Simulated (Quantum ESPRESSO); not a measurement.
# Collinear magnetic orders of KCrO2 with Quantum ESPRESSO

Aim: find out which collinear order of KCrO2 costs least.

Method: PBEsol; plane waves with GBRV 1.5 PBE potentials, no spin-orbit coupling, in Quantum ESPRESSO 7.5.

## Step 1: The structure

It takes space group R-3m (No. 166, trigonal). The conventional cell has a = 3.044 Å, b = 3.044 Å, c = 17.892 Å, α = 90.00°, β = 90.00°, γ = 120.00°. K has 6 O at 2.63 Å nearest. Cr has 6 O at 2.04 Å nearest. Nearest to O lie 3 Cr at 2.04 Å and 3 K at 2.63 Å. Farther neighbours and most contacts between anions are not listed.

Coordinates:

```cif
data_structure
_symmetry_space_group_name_H-M 'P 1'
_symmetry_Int_Tables_number 1
_cell_length_a 6.2177
_cell_length_b 6.2177
_cell_length_c 6.2177
_cell_angle_alpha 28.341
_cell_angle_beta 28.341
_cell_angle_gamma 28.341
_cell_volume 47.87
loop_
_atom_site_label
_atom_site_type_symbol
_atom_site_fract_x
_atom_site_fract_y
_atom_site_fract_z
_atom_site_occupancy
K1 K 0.00000 0.00000 0.00000 1
Cr2 Cr 0.50000 0.50000 0.50000 1
O3 O 0.22410 0.22410 0.22410 1
O4 O 0.77590 0.77590 0.77590 1
```

The cell comes from the Crystallography Open Database.

## Step 2: Run 1 (ferro +)

The signs are those of the starting moments on the seeded atoms, the atoms that are given a moment.

The input, pw.in:

```
&CONTROL
  calculation = 'scf'
  prefix = 'pwscf'
  outdir = './tmp'
  pseudo_dir = './pseudo'
  disk_io = 'nowf'
  tprnfor = .true.
  tstress = .true.
/
&SYSTEM
  ibrav = 0
  nat = 4
  ntyp = 3
  ecutwfc = 40
  ecutrho = 280
  nbnd = 27
  input_dft = 'pbesol'
  occupations = 'smearing'
  smearing = 'fd'
  degauss = 0.00999582
  nspin = 2
  starting_magnetization(1) = 0
  starting_magnetization(2) = 0.2143
  starting_magnetization(3) = 0
/
&ELECTRONS
  conv_thr = 8d-09
  electron_maxstep = 150
  mixing_beta = 0.3
/
ATOMIC_SPECIES
K      39.0983 k_pbe_v1.4.uspp.F.UPF
Cr     51.9961 cr_pbe_v1.5.uspp.F.UPF
O      15.9990 o_pbe_v1.2.uspp.F.UPF
CELL_PARAMETERS bohr
   2.8763993774    1.6606899549   11.2704525891
  -2.8763993774    1.6606899549   11.2704525891
   0.0000000000   -3.3213799098   11.2704525891
ATOMIC_POSITIONS crystal
K       0.0000000000    0.0000000000    0.0000000000
Cr      0.5000000000    0.5000000000    0.5000000000
O       0.2241000000    0.2241000000    0.2241000000
O       0.7759000000    0.7759000000    0.7759000000
K_POINTS automatic
8 8 8 0 0 0
```

Command:

```sh
> OMP_NUM_THREADS=1 mpirun -n 4 pw.x -nk 4 -in pw.in > pw.out
```

Output:

```text
Program PWSCF v.7.5 starts

     IMPORTANT: XC functional enforced from input :
     Exchange-correlation= PBESOL
                           (   1   4  10   8   0   0   0)
     Any further DFT definition will be discarded
     Please, verify this is what you really want

     Message from routine setup:
     using ibrav=0 with symmetry is DISCOURAGED, use correct ibrav instead

     K-points division:     npool     =       4
     Subspace diagonalization in iterative solution of the eigenvalue problem:

     G-vector sticks info
     --------------------
     sticks:   dense  smooth     PW     G-vecs:    dense   smooth      PW
     Sum        1463     831    281                25639    11055    2241

     Using Slab Decomposition

     bravais-lattice index     =            0
     lattice parameter (alat)  =      11.7497  a.u.
     unit-cell volume          =     323.0207 (a.u.)^3
     number of atoms/cell      =            4
     number of atomic types    =            3
     number of electrons       =        35.00
     number of Kohn-Sham states=           27
     kinetic-energy cutoff     =      40.0000  Ry
     charge density cutoff     =     280.0000  Ry
     scf convergence threshold =      8.0E-09
     mixing beta               =       0.3000
     number of iterations used =            8  plain     mixing
     Exchange-correlation= PBESOL
                           (   1   4  10   8   0   0   0)

     celldm(1)=  11.749667  celldm(2)=   0.000000  celldm(3)=   0.000000
     celldm(4)=   0.000000  celldm(5)=   0.000000  celldm(6)=   0.000000

     crystal axes: (cart. coord. in units of alat)
               a(1) = (   0.244807   0.141339   0.959215 )
               a(2) = (  -0.244807   0.141339   0.959215 )
               a(3) = (   0.000000  -0.282679   0.959215 )

     reciprocal axes: (cart. coord. in units 2 pi/alat)
               b(1) = (  2.042426  1.179195  0.347507 )
               b(2) = ( -2.042426  1.179195  0.347507 )
               b(3) = (  0.000000 -2.358391  0.347507 )

     PseudoPot. # 1 for K  read from file:
     k_pbe_v1.4.uspp.F.UPF
     Pseudo is Ultrasoft + core correction, Zval =  9.0
     Generated by new atomic code, or converted to UPF format
     Using radial grid of  841 points,  6 beta functions with:
                l(1) =   0
                l(2) =   0
                l(3) =   1
                l(4) =   1
                l(5) =   2
                l(6) =   2
     Q(r) pseudized with  6 coefficients,  rinner =    1.500   1.500   1.500
                                                       1.500   1.500

     PseudoPot. # 2 for Cr read from file:
     cr_pbe_v1.5.uspp.F.UPF
     Pseudo is Ultrasoft + core correction, Zval = 14.0
     Generated by new atomic code, or converted to UPF format
     Using radial grid of  857 points,  6 beta functions with:
                l(1) =   0
                l(2) =   0
                l(3) =   1
                l(4) =   1
                l(5) =   2
                l(6) =   2
     Q(r) pseudized with  8 coefficients,  rinner =    0.950   0.950   0.950
                                                       0.950   0.950

     PseudoPot. # 3 for O  read from file:
     o_pbe_v1.2.uspp.F.UPF
     Pseudo is Ultrasoft + core correction, Zval =  6.0
     Generated by new atomic code, or converted to UPF format
     Using radial grid of  737 points,  5 beta functions with:
                l(1) =   0
                l(2) =   0
                l(3) =   1
                l(4) =   1
                l(5) =   2
     Q(r) pseudized with  8 coefficients,  rinner =    0.900   0.900   0.900
                                                       0.900   0.900

     atomic species   valence    mass     pseudopotential
     K                 9.00    39.09830     K ( 1.00)
     Cr               14.00    51.99610     Cr( 1.00)
     O                 6.00    15.99900     O ( 1.00)

     Starting magnetic structure
     atomic species   magnetization
     K               0.000
     Cr              0.214
     O               0.000

     12 Sym. Ops., with inversion, found

   Cartesian axes

     site n.     atom                  positions (alat units)
         1        K      tau(   1) = (   0.0000000   0.0000000   0.0000000  )
         2        Cr     tau(   2) = (   0.0000000   0.0000000   1.4388220  )
         3        O      tau(   3) = (   0.0000000  -0.0000000   0.6448800  )
         4        O      tau(   4) = (  -0.0000000  -0.0000000   2.2327640  )

     number of k points=    65  Fermi-Dirac smearing, width (Ry)=  0.0100
                       cart. coord. in units 2pi/alat
        k(    1) = (   0.0000000   0.0000000   0.0000000), wk =   0.0019531
        k(    2) = (   0.0000000  -0.2947988   0.0434383), wk =   0.0117188
        k(    3) = (   0.0000000  -0.5895976   0.0868766), wk =   0.0117188
        k(    4) = (   0.0000000  -0.8843965   0.1303149), wk =   0.0117188
        k(    5) = (   0.0000000   1.1791953  -0.1737533), wk =   0.0058594
        [... 60 further k-points ...]

     Dense  grid:    25639 G-vectors     FFT dimensions: (  64,  64,  64)

     Smooth grid:    11055 G-vectors     FFT dimensions: (  48,  48,  48)

     Check: negative core charge=   -0.000005
     Generating pointlists ...
     new r_m :   0.1744 (alat units)  2.0489 (a.u.) for type    1
     new r_m :   0.1351 (alat units)  1.5871 (a.u.) for type    2
     new r_m :   0.1351 (alat units)  1.5871 (a.u.) for type    3

     Initial potential from superposition of free atoms

     starting charge      33.4966, renormalised to      35.0000

     negative rho (up, down):  8.579E-04 5.514E-04
     Starting wfcs are   26 randomized atomic wfcs +    1 random wfcs

     Self-consistent Calculation

     iteration #  1     ecut=    40.00 Ry     beta= 0.30
     Davidson diagonalization with overlap
     ethr =  1.00E-02,  avg # of iterations =  7.7

     negative rho (up, down):  5.628E-04 1.182E-03

     total energy              =    -296.49024856 Ry
     estimated scf accuracy    <       1.35531109 Ry

     total magnetization       =     2.68 Bohr mag/cell
     absolute magnetization    =     2.69 Bohr mag/cell

     iteration #  2     ecut=    40.00 Ry     beta= 0.30
     Davidson diagonalization with overlap
     ethr =  3.87E-03,  avg # of iterations =  2.0

     negative rho (up, down):  1.296E-04 1.459E-03

     total energy              =    -296.70898385 Ry
     estimated scf accuracy    <       0.32913359 Ry

     total magnetization       =     2.98 Bohr mag/cell
     absolute magnetization    =     3.06 Bohr mag/cell

     iteration #  3     ecut=    40.00 Ry     beta= 0.30
     Davidson diagonalization with overlap
     ethr =  9.40E-04,  avg # of iterations =  3.5

     negative rho (up, down):  2.174E-05 2.556E-03

     total energy              =    -296.74664608 Ry
     estimated scf accuracy    <       0.05488734 Ry

     total magnetization       =     2.98 Bohr mag/cell
     absolute magnetization    =     3.04 Bohr mag/cell

     [... further iterations left out ...]

     iteration #  9     ecut=    40.00 Ry     beta= 0.30
     Davidson diagonalization with overlap
     ethr =  4.77E-09,  avg # of iterations =  3.7

     negative rho (up, down):  0.000E+00 4.022E-03

     total energy              =    -296.76039928 Ry
     estimated scf accuracy    <       0.00000128 Ry

     total magnetization       =     2.99 Bohr mag/cell
     absolute magnetization    =     3.09 Bohr mag/cell

     iteration # 10     ecut=    40.00 Ry     beta= 0.30
     Davidson diagonalization with overlap
     ethr =  3.67E-09,  avg # of iterations =  2.0

     negative rho (up, down):  0.000E+00 4.022E-03

     total energy              =    -296.76039985 Ry
     estimated scf accuracy    <       0.00000005 Ry

     total magnetization       =     3.00 Bohr mag/cell
     absolute magnetization    =     3.09 Bohr mag/cell

     iteration # 11     ecut=    40.00 Ry     beta= 0.30
     Davidson diagonalization with overlap
     ethr =  1.37E-10,  avg # of iterations =  3.4

     negative rho (up, down):  0.000E+00 4.021E-03

     total energy              =    -296.76040004 Ry
     estimated scf accuracy    <       0.00000001 Ry

     total magnetization       =     3.00 Bohr mag/cell
     absolute magnetization    =     3.09 Bohr mag/cell

     iteration # 12     ecut=    40.00 Ry     beta= 0.30
     Davidson diagonalization with overlap
     ethr =  3.26E-11,  avg # of iterations =  2.2

     negative rho (up, down):  0.000E+00 4.020E-03

     Magnetic moment per site  (integrated on atomic sphere of radius R)
     atom   1 (R=0.174)  charge=  7.4493  magn=  0.0026
     atom   2 (R=0.135)  charge= 11.0358  magn=  2.4477
     atom   3 (R=0.135)  charge=  5.5531  magn=  0.0038
     atom   4 (R=0.135)  charge=  5.5531  magn=  0.0038

     End of self-consistent calculation

     Number of k-points >= 100: set verbosity='high' to print the bands.

     the Fermi energy is    11.9823 ev

!    total energy              =    -296.76040019 Ry
     estimated scf accuracy    <          2.0E-09 Ry
     smearing contrib. (-TS)   =      -0.00035030 Ry
     internal energy E=F+TS    =    -296.76004989 Ry

     The total energy is F=E-TS. E is the sum of the following terms:
     one-electron contribution =    -142.85011589 Ry
     hartree contribution      =      89.32860209 Ry
     xc contribution           =     -45.76014587 Ry
     ewald contribution        =    -197.47839023 Ry

     total magnetization       =     3.00 Bohr mag/cell
     absolute magnetization    =     3.09 Bohr mag/cell

     convergence has been achieved in  12 iterations

     negative rho (up, down):  0.000E+00 4.020E-03

     Forces acting on atoms (cartesian axes, Ry/au):

     atom    1 type  1   force =     0.00000000   -0.00000000   -0.00000000
     atom    2 type  2   force =     0.00000000    0.00000000   -0.00000000
     atom    3 type  3   force =    -0.00000000    0.00000000   -0.01339602
     atom    4 type  3   force =     0.00000000    0.00000000    0.01339602

     Total force =     0.018945     Total SCF correction =     0.000108

     Computing stress (Cartesian axis) and pressure

     negative rho (up, down):  0.000E+00 4.020E-03
          total   stress  (Ry/bohr**3)                   (kbar)     P=      -28.07
  -0.00010192  -0.00000000   0.00000000          -14.99       -0.00        0.00
  -0.00000000  -0.00010192   0.00000000           -0.00      -14.99        0.00
   0.00000000   0.00000000  -0.00036867            0.00        0.00      -54.23

=------------------------------------------------------------------------------=
   JOB DONE.
=------------------------------------------------------------------------------=
```

Run time: 67 s. Hardware: 4 MPI ranks of Arm Neoverse V2, shared host; peak memory 0.65 GiB.

Spin moment in the atom's sphere by atom:

```csv
atom,spin moment in the atom's sphere (μB)
K1,0.00
Cr2,2.45
O3,0.00
O4,0.00
```

Numbers from this step:

```
smearing term TS       : 0.004766 eV
pressure               : -2.807 GPa
magnetization          : 2.995 μB
absolute magnetization : 3.089 μB
final state            : ferromagnetic
```

(Continued in part 2 of 3.)

[Logs and program files are shortened in this print: banners, set-up blocks, solver, clock and traceback lines can be left out without a mark of their own.]

[Logs are printed without paths, hosts, clocks, repeated set-up lines and the standing remarks that a program may print on its own settings, such as how far it seeks lower states.]

[Hosts, paths, dates, database ids (printed as entryN), source tags and the programs' standing remarks are cut or masked in the printed files.]

[Where a cell is said to come from a database of computed structures, the database is the Materials Project.]
